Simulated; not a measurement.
# GaP (F-43m): modes against biaxial strain in the (001) plane, part 2 of 3

Aim: how do the optical modes of GaP (F-43m) shift and split under this strain?

DFT PBE, scalar-relativistic, plane waves, PAW; PAW set soft_1.

So far, gap on the k-mesh (eV): step 2 (relaxation) 1.58; step 3 (tight relaxation) 1.58.

### 4. Modes at rest

The modes at rest are the reference of the series, and the response to a field gives the dielectric tensor and the Born charges.

File input.yaml:

```yaml
crystal:
  lattice:
    - [0.0, 2.7532599317, 2.7532599317]
    - [2.7532599317, 0.0, 2.7532599317]
    - [2.7532599317, 2.7532599317, 0.0]
  atoms:
    - { symbol: P, position: [0.75, 0.75, 0.75] }
    - { symbol: Ga, position: [0.0, 0.0, 0.0] }
kpoints:
  mp_grid: { grid: [12, 12, 12] }
hamiltonian:
  xc: pbe
  pseudopotentials: { kind: paw, paw: { folder: soft_1 } }
scf:
  occupations: { method: fixed }
output:
  eigenvalues: true
phonons:
  method: dfpt
  dielectric: true
  rigid_motions: translations
```

Started as:

```bash
dft run input.yaml --threads 4 --pin off --max-ram 10240MiB --backend cpu --events-out ev --progress --plain --runs-dir out
```

Numbers of over 12 decimals in the logs are rounded to 6 here.

The log of the run:

```text
[...]
Crystal: 2 atoms, lattice volume = 41.742 Å³
Basis set: ecut = 420 eV, 869 PW (Γ), exchange–correlation on 54×54×54 points (8 copies of the dense FFT grid, shifted against one another)
Bands: 13, of which v1, the nominal top of the filled ones, is band 9 counted from 1 (8 counted from 0)
Symmetry: 24 space group operations
k-points: 280 of 1728 (irreducible under 4 space group operations, time reversal used)
[...]
SCF iter   1: F=—  HF=-4539.704165 eV  |F-HF|=—  |Δ(HF+E_count)|=         —  Δρ=4.52e-2  dr2=6.80e-1  ethr=3.10e-3  ⟨swp⟩=5.0  Hψ=19636  notcnv=0  defer=522
[...]
SCF iter   8: F=-4539.564940 eV  HF=-4539.564940 eV  |F-HF|=3.37e-11  |Δ(HF+E_count)|=   2.25e-8  Δρ=2.37e-7  dr2=1.50e-11  ethr=1.00e-12  ⟨swp⟩=8.1  Hψ=29067  notcnv=0
SCF 1 converged in 8 iterations: F = -4539.564940 eV  dr2 = 1.50e-11
[...]
NSCF: frozen V_eff on 1 k-points
DFPT response loops at Γ: preconditioner auto → none (the input reference at scf.mixing.eps_inf says where Resta's filter doesn't serve); β = 0.50; Broyden in place of MSR1
── the response to a field inside a basis, on 12×12×12 k-points: an SCF that follows is theirs, and a resumed run solves both again ──
Bands: 10, of which v1, the nominal top of the filled ones, is band 9 counted from 1 (8 counted from 0)
k-points: 182 of 1728 (irreducible under 6 space group operations, time reversal used)
[...]
Eigensolver: Dense (182 Hₖ)
SCF iter   1: F=—  HF=-4539.564149 eV  |F-HF|=—  |Δ(HF+E_count)|=         —  Δρ=2.01e-4  dr2=6.57e-6  ethr=1.00e-1
[...]
SCF iter   4: F=-4539.564148 eV  HF=-4539.564148 eV  |F-HF|=7.00e-9  |Δ(HF+E_count)|=   7.72e-7  Δρ=5.84e-6  dr2=1.10e-8  ethr=3.43e-9
SCF 1 converged in 4 iterations: F = -4539.564148 eV  dr2 = 1.10e-8
[...]
WARN: field response: ε∞ stands inside a basis, on 12×12×12 points; the force constants stand on the 12×12×12 k-mesh, whose period is 12.45 times the interband length at k = (0.0000, 0.0000, 0.0000), direct gap 1.578 eV, under 14: take them and everything formed from them as unconverged, and compare with a denser kpoints.mp_grid
SCF converged after 8 iterations
Free energy (F): -4539.564940 eV
[...]
Internal energy: -4539.564940 eV  (E = F + TS)
E sigma→0 (E₀):  -4539.564940 eV
Fermi energy:    6.690324 eV
[...]
--- Band table (eV; the first three rows and the last of 280) ---
  k-point 0: bands = [... 5 lower, -5.5743, 6.6903, 6.6903, 6.6903, 8.2684, 10.5840, 10.5840, 10.5840]
  k-point 1: bands = [... 5 lower, -5.4873, 5.7805, 6.5856, 6.5856, 8.8024, 10.7467, 10.7467, 10.7569]
  k-point 2: bands = [... 5 lower, -5.2323, 4.3270, 6.3369, 6.3369, 8.9688, 11.1127, 11.1127, 11.6106]
  k-point 279: bands = [... 5 lower, -2.6672, 0.2760, 3.2593, 3.4170, 11.3850, 11.4205, 12.7038, 12.8426]
--- Phonons (Γ-DFPT): 2 representative perturbations + reference, on 280 of 1728 k-points (Σ response iterations 6) ---
  k mesh reduced under 4 symmetry operations, with k and −k counted as one. Each operation leaves every solved perturbation unchanged. A smaller set is not considered because the run solves the response to a homogeneous field
  ASR residual: 1.259e-4 → 0.000e0 eV/Å²; symmetrization residual: 4.373e-7 eV/Å²
  ASR residual per site (eV/Å²): 7.87e-5 1.26e-4
  Γ frequencies (cm⁻¹): 0.00 0.00 0.00 344.61 344.61 344.61
  ε∞ (high-frequency dielectric tensor):
       10.618982    -0.000000    -0.000000
       -0.000000    10.618982     0.000000
       -0.000000     0.000000    10.618982
  ε⁰ (static dielectric tensor: ions relaxed, cell fixed):
       12.851505    -0.000000    -0.000000
       -0.000000    12.851505     0.000000
       -0.000000     0.000000    12.851505
  ε⁰ − ε∞ (ionic part):
        2.232523    -0.000000     0.000000
       -0.000000     2.232523     0.000000
        0.000000     0.000000     2.232523
  softest optical mode at Γ: 344.61 cm⁻¹; the repairs (sum rule, projections) moved no ω² at Γ by more than (0.85 cm⁻¹)²
  Born effective charges Z* (e; rows j = field, columns β = displacement):
    site 0:
        -2.19621    0.00000   -0.00000
         0.00000   -2.19621   -0.00000
         0.00000   -0.00000   -2.19621
    site 1:
         2.19621   -0.00000    0.00000
        -0.00000    2.19621    0.00000
        -0.00000    0.00000    2.19621
  Z* charge neutrality: 3.326e-4 e pre-enforcement
  solved inside a basis spanned on kpoints, on 12×12×12 k-points, its susceptibility summed on 16×16×16: ε∞ is read to err by 3.2e-2, Z* by 1.4e-2 e (field_mesh: kpoints solves on kpoints); Z* is corrected for what the basis lacks
  optical modes at Γ without the LO–TO term, one row a degenerate level:
      ω (cm⁻¹)  modes    IR ((D/Å)²/amu)
        344.61      3            15.5660
  optical modes at Γ + LO–TO along q̂ = [1.0000, 0.0000, 0.0000]:
      ω (cm⁻¹)  modes    IR ((D/Å)²/amu)
        344.61      2            10.3773
        379.10      1             5.1887
  optical modes at Γ + LO–TO along q̂ = [0.0000, 1.0000, 0.0000]:
      ω (cm⁻¹)  modes    IR ((D/Å)²/amu)
        344.61      2            10.3773
        379.10      1             5.1887
  optical modes at Γ + LO–TO along q̂ = [0.0000, 0.0000, 1.0000]:
      ω (cm⁻¹)  modes    IR ((D/Å)²/amu)
        344.61      2            10.3773
        379.10      1             5.1887
```

It took 34 s on 4 threads of Arm Neoverse V1, shared host; peak memory 0.8 GiB; 2.1 min of CPU time.

The column dr2 measures how far the density is from self-consistency, as an energy; F and HF (Harris–Foulkes) agree once it is small.

This step gave:

| Property | Result |
| --- | --- |
| sum-rule residual before enforcement | 1.26e-4 eV/Å² |
| miss of the charge sum rule | 3.33e-4 e |
| estimated error of the dielectric tensor | 0.03191 |
| estimated error of the Born charges | 0.01382 e |
| point group | -43m |
| highest optical mode at the zone centre (no LO-TO term) | 344.6 cm⁻¹ |
| lowest optical zone-centre mode | 344.6 cm⁻¹ |
| mean high-frequency dielectric constant | 10.62 |
| largest Born charge (third of the trace) | -2.196 e |
| mean static dielectric constant | 12.85 |
| top of the zone-centre spectrum with the field | 379.1 cm⁻¹ |

Without the LO-TO term. Patterns of degenerate modes are one choice out of their space. The modes at Γ (shares of kinetic energy by element, %):

```csv
mode,frequency (cm⁻¹),symmetry,P %,Ga %
1,0.0,acoustic,31,69
2,0.0,acoustic,31,69
3,0.0,acoustic,31,69
4,344.6,T2,69,31
5,344.6,T2,69,31
6,344.6,T2,69,31
```

Displacements in mode 6 (344.6 cm⁻¹), the largest set to 1:
```
P1   0.00  1.00  0.00
Ga2  0.00 -0.44  0.00
```

Optical modes at the zone centre, without and with the macroscopic field of the longitudinal modes; each column is sorted by frequency, so a row need not hold one and the same mode. Modes with and without the field, by row:

```
rank among optical modes  no field (cm⁻¹)  q along (1, 0, 0) (cm⁻¹)
                       1            344.6                     344.6
                       2            344.6                     344.6
                       3            344.6                     379.1
```

Born charge (rows field, columns displacement) (e), principal values of the symmetric part by kind of site:

```csv
atom,atoms with these values,low,middle,high,mean
P1,1,-2.20,-2.20,-2.20,-2.20
Ga2,1,2.20,2.20,2.20,2.20
```

In full for P1:

```
-2.20  0.00  0.00
 0.00 -2.20  0.00
 0.00  0.00 -2.20
```

High-frequency dielectric tensor:

```
10.62  0.00  0.00
 0.00 10.62  0.00
 0.00  0.00 10.62
```

Static dielectric tensor (ions relaxed, fixed cell):

```
12.85  0.00  0.00
 0.00 12.85  0.00
 0.00  0.00 12.85
```

Transverse modes. Lines of the infrared spectrum (strongest = 100):

| position (cm⁻¹) | label | relative intensity |
| --- | --- | --- |
| 345 | T2 | 100 |

Before it was imposed, the acoustic sum rule was missed by 1.3e-4 eV/Å² and the charge sum rule by 3.3e-4 e. Small misses are needed for a sound result but don't prove that mesh and cutoff are converged. The lowest optical mode is real, 345 cm⁻¹.

The log warns of the k mesh: “the force constants stand on the 12×12×12 k-mesh, whose period is 12.45 times the interband length at k = (0.0000, 0.0000, 0.0000), direct gap 1.578 eV, under 14: take them and everything formed from them as unconverged”. So the frequencies of this run count as unconverged too.

### 5. Relaxation of a member: biaxial strain of +4 % in the (001) plane

The cell takes a biaxial strain of +4 % in the (001) plane. The strained lengths are held, while the rest of the cell and the atoms relax.

input.yaml, the sections that differ from step 4:

```yaml
crystal:
  lattice:
    - [0.0, 2.8633903289, 2.6830924039]
    - [2.8633903289, 0.0, 2.6830924039]
    - [2.8633903289, 2.8633903289, 0.0]
  atoms:
    - { symbol: P, position: [0.75, 0.75, 0.75] }
    - { symbol: Ga, position: [0.0, 0.0, 0.0] }
  conventional_axes: [[-1, 1, 1], [1, -1, 1], [1, 1, -1]]
output:
  forces: true
  stress: true
  eigenvalues: true
relax:
  adjacent_minimum: "off"
  f_tol: 0.001
  max_steps: 60
  cell: { stress_tol: 0.01, fix: [a, b, gamma] }
# kpoints, hamiltonian, scf: as in step 4
# phonons: removed
```

The log of the run:

```text
[...]
Crystal: 2 atoms, lattice volume = 43.997 Å³
Basis set: ecut = 420 eV, 869 PW (Γ), exchange–correlation on 54×54×60 points (8 copies of the dense FFT grid, shifted against one another)
Bands: 13, of which v1, the nominal top of the filled ones, is band 9 counted from 1 (8 counted from 0)
Symmetry: 8 space group operations
[...]
k-points: 163 of 1728 (time reversal used)
[...]
k-point 162: bands = [... 5 lower, -2.9609, 0.0618, 3.4416, 3.4416, 7.6091, 7.6930, 16.1778, 16.1778]
--- Relaxed structure (3 steps of the walk, 3 accepted, 1 SCFs on fresh bases) ---
[...]
cell:  # Å, volume = 43.6038 Å³
    - [6.661621107522051e-19, 2.8633903289, 2.659091]
    - [2.8633903289, 0, 2.659091]
    - [2.8633903289, 2.8633903289, 7.109267435720305e-19]
  atoms:
    - { symbol: P, position: [0.750000, 0.750000, 0.750000] }
    - { symbol: Ga, position: [0, 0, 0] }
[key lines of the parts left out:]
SCF converged after 6 iterations
Free energy (F): -4539.513960 eV
Fermi energy:    6.403060 eV
P = ⅓ Tr σ = -3.1042 GPa (-31.042 kbar)
```

Run time: 11 s. Hardware: 4 threads; peak memory 0.43 GiB.

Relaxation path:

| step | energy less that of the first step (eV) | largest force component (eV/Å) | pressure (GPa) | volume (Å³) |
| --- | --- | --- | --- | --- |
| 1 | 0.0000 | 0.0000 | -3.63 | 44.00 |
| 2 | -0.0011 | 0.0000 | -3.22 | 43.69 |
| 3 | -0.0011 | 0.0000 | -3.10 | 43.60 |
| 4* | -0.0011 | 0.0000 | -3.10 | 43.60 |

Relaxation steps marked * repeat the geometry before them on a plane-wave basis chosen anew for their cell, so energy and pressure can jump there.

Forces are held to the 8 operations that the run works with; a distortion that breaks them can't arise in this run.

| conventional cell, symmetrised | before | after | change |
| --- | --- | --- | --- |
| a (Å) | 4.049 | 4.049 | -0.0 % |
| b (Å) | 4.049 | 4.049 | -0.0 % |
| c (Å) | 5.366 | 5.318 | -0.9 % |
| volume (Å³/atom) | 22.00 | 21.80 | -0.9 % |

Final coordinates:

```
P Ga
1.0
     0.00000    2.86339    2.65909
     2.86339    0.00000    2.65909
     2.86339    2.86339    0.00000
P Ga
1 1
Direct
  0.75000 0.75000 0.75000
  0.00000 0.00000 0.00000
```

Numbers from this step:

```
pressure          : -3.104 GPa
gap on the k-mesh : 0.9570 eV
volume per atom   : 21.80 Å³
```

The forces vanish by symmetry.

### 6. Modes of this member: biaxial strain of +4 % in the (001) plane

The zone-centre modes follow for biaxial strain of +4 % in the (001) plane, with the response to a field.

input.yaml, the sections that differ from step 5:

```yaml
crystal:
  lattice:
    - [0.0, 2.8633903289, 2.6590913844]
    - [2.8633903289, 0.0, 2.6590913844]
    - [2.8633903289, 2.8633903289, 0.0]
  atoms:
    - { symbol: P, position: [0.75, 0.75, 0.75] }
    - { symbol: Ga, position: [0.0, 0.0, 0.0] }
output:
  eigenvalues: true
phonons:
  method: dfpt
  dielectric: true
  rigid_motions: translations
# kpoints, hamiltonian, scf: as in step 5
# relax: removed
```

The log of the run:

```text
[...]
Crystal: 2 atoms, lattice volume = 43.604 Å³
Basis set: ecut = 420 eV, 869 PW (Γ), exchange–correlation on 60×60×60 points (8 copies of the dense FFT grid, shifted against one another)
Bands: 13, of which v1, the nominal top of the filled ones, is band 9 counted from 1 (8 counted from 0)
Symmetry: 8 space group operations
k-points: 868 of 1728 (irreducible under 1 space group operation, time reversal used)
[...]
SCF iter   1: F=—  HF=-4539.643459 eV  |F-HF|=—  |Δ(HF+E_count)|=         —  Δρ=4.36e-2  dr2=6.53e-1  ethr=3.10e-3  ⟨swp⟩=5.0  Hψ=60462  notcnv=0  defer=1689
[...]
SCF iter   8: F=-4539.513960 eV  HF=-4539.513960 eV  |F-HF|=6.00e-11  |Δ(HF+E_count)|=   2.58e-8  Δρ=2.91e-7  dr2=2.66e-11  ethr=1.00e-12  ⟨swp⟩=8.5  Hψ=90466  notcnv=0
SCF 1 converged in 8 iterations: F = -4539.513960 eV  dr2 = 2.66e-11
[...]
Bands: 10, of which v1, the nominal top of the filled ones, is band 9 counted from 1 (8 counted from 0)
k-points: 735
[...]
Eigensolver: Dense (735 Hₖ)
SCF iter   1: F=—  HF=-4539.513503 eV  |F-HF|=—  |Δ(HF+E_count)|=         —  Δρ=1.95e-4  dr2=6.56e-6  ethr=1.00e-1
[...]
SCF iter   4: F=-4539.513503 eV  HF=-4539.513503 eV  |F-HF|=9.95e-9  |Δ(HF+E_count)|=   7.23e-7  Δρ=6.05e-6  dr2=1.41e-8  ethr=3.12e-9
SCF 1 converged in 4 iterations: F = -4539.513503 eV  dr2 = 1.41e-8
[...]
SCF converged after 8 iterations
Free energy (F): -4539.513960 eV
[...]
Internal energy: -4539.513960 eV  (E = F + TS)
E sigma→0 (E₀):  -4539.513960 eV
Fermi energy:    6.403058 eV
[...]
--- Band table (eV; the first three rows and the last of 868) ---
  k-point 0: bands = [... 5 lower, -5.7752, 6.0547, 6.0547, 6.4031, 7.3601, 9.9930, 10.1594, 10.1594]
  k-point 1: bands = [... 5 lower, -5.6931, 5.2158, 5.9447, 6.2201, 7.9699, 10.0623, 10.3042, 10.3707]
  k-point 2: bands = [... 5 lower, -5.4526, 3.8265, 5.6807, 6.0094, 8.2243, 10.4579, 10.6051, 11.0719]
  k-point 867: bands = [... 5 lower, -3.9401, -0.0467, 4.9003, 5.4245, 7.5373, 10.6565, 11.2554, 14.3346]
[...]
k mesh reduced under 1 symmetry operation, with k and −k counted as one. Each operation leaves every solved perturbation unchanged. A smaller set is not considered because the run solves the response to a homogeneous field
  ASR residual: 2.296e-4 → 0.000e0 eV/Å²; symmetrization residual: 1.375e-5 eV/Å²
  ASR residual per site (eV/Å²): 4.55e-5 2.30e-4
  Γ frequencies (cm⁻¹): 0.00 0.00 0.00 323.44 323.44 325.00
  ε∞ (high-frequency dielectric tensor):
       11.528087    -0.000000    -0.000000
       -0.000000    11.528087     0.000000
       -0.000000     0.000000    10.953640
  ε⁰ (static dielectric tensor: ions relaxed, cell fixed):
       14.441623    -0.000000    -0.000000
       -0.000000    14.441623     0.000000
       -0.000000     0.000000    13.041234
  ε⁰ − ε∞ (ionic part):
        2.913535     0.000000    -0.000000
        0.000000     2.913535     0.000000
       -0.000000     0.000000     2.087594
[...]
Born effective charges Z* (e; rows j = field, columns β = displacement):
    site 0:
        -2.40678    0.00000    0.00000
         0.00000   -2.40678   -0.00000
         0.00000   -0.00000   -2.04708
    site 1:
         2.40678    0.00000    0.00000
         0.00000    2.40678    0.00000
        -0.00000    0.00000    2.04708
  Z* charge neutrality: 4.424e-4 e pre-enforcement
  solved inside a basis spanned on kpoints, on 14×14×14 k-points transformed towards the longest dipole: ε∞ is read to err by 3.2e-2, Z* by 1.4e-2 e (field_mesh: kpoints solves on kpoints); Z* is corrected for what the basis lacks
  optical modes at Γ without the LO–TO term, one row a degenerate level:
      ω (cm⁻¹)  modes    IR ((D/Å)²/amu)
        323.44      2            12.4627
        325.00      1             4.5079
  optical modes at Γ + LO–TO along q̂ = [1.0000, 0.0000, 0.0000]:
      ω (cm⁻¹)  modes    IR ((D/Å)²/amu)
        323.44      1             6.2313
        325.00      1             4.5079
        362.02      1             6.2313
  optical modes at Γ + LO–TO along q̂ = [0.0000, 1.0000, 0.0000]:
      ω (cm⁻¹)  modes    IR ((D/Å)²/amu)
        323.44      1             6.2313
        325.00      1             4.5079
        362.02      1             6.2313
  optical modes at Γ + LO–TO along q̂ = [0.0000, 0.0000, 1.0000]:
      ω (cm⁻¹)  modes    IR ((D/Å)²/amu)
        323.44      2            12.4627
        354.62      1             4.5079
```

Run time: 2.2 min. Hardware: 4 threads; peak memory 2 GiB.

Numbers from this step:

| Quantity | Value |
| --- | --- |
| sum-rule residual before enforcement | 2.30e-4 eV/Å² |
| miss of the charge sum rule | 4.42e-4 e |
| estimated error of the dielectric tensor | 0.03232 |
| estimated error of the Born charges | 0.01375 e |
| point group | -42m |
| highest optical mode at the zone centre (no LO-TO term) | 325 cm⁻¹ |
| lowest optical zone-centre mode | 323.4 cm⁻¹ |
| mean high-frequency dielectric constant | 11.34 |
| largest Born charge (third of the trace) | -2.287 e |
| mean static dielectric constant | 13.97 |
| top of the zone-centre spectrum with the field | 362.0 cm⁻¹ |

Without the LO-TO term. Patterns of degenerate modes are one choice out of their space. Modes at Γ, with each element's share of the kinetic energy:

```csv
mode,frequency (cm⁻¹),symmetry,P %,Ga %
1,0.0,acoustic,31,69
2,0.0,acoustic,31,69
3,0.0,acoustic,31,69
4,323.4,E,69,31
5,323.4,E,69,31
6,325.0,B2,69,31
```

Transverse modes. Infrared lines, with heights relative to the strongest:

```csv
position (cm⁻¹),relative intensity
323,100
325,36
```

Without the LO-TO term the lowest optical mode is real, 323 cm⁻¹, and the highest lies at 325.0 cm⁻¹.

The log warns of the k mesh: “the force constants stand on the 12×12×12 k-mesh, whose period is 11.10 times the interband length at k = (0.0000, 0.0000, 0.0000), direct gap 0.957 eV, under 14: take them and everything formed from them as unconverged”. So the frequencies of this run count as unconverged too.

(Part 2 of 3 ends here.)

[Logs are printed without paths, hosts, clocks, repeated set-up lines and the standing remarks that a program may print on its own settings, such as how far it seeks lower states.]

[Hosts, paths, dates, database ids (printed as entryN), source tags and the programs' standing remarks are cut or masked in the printed files.]
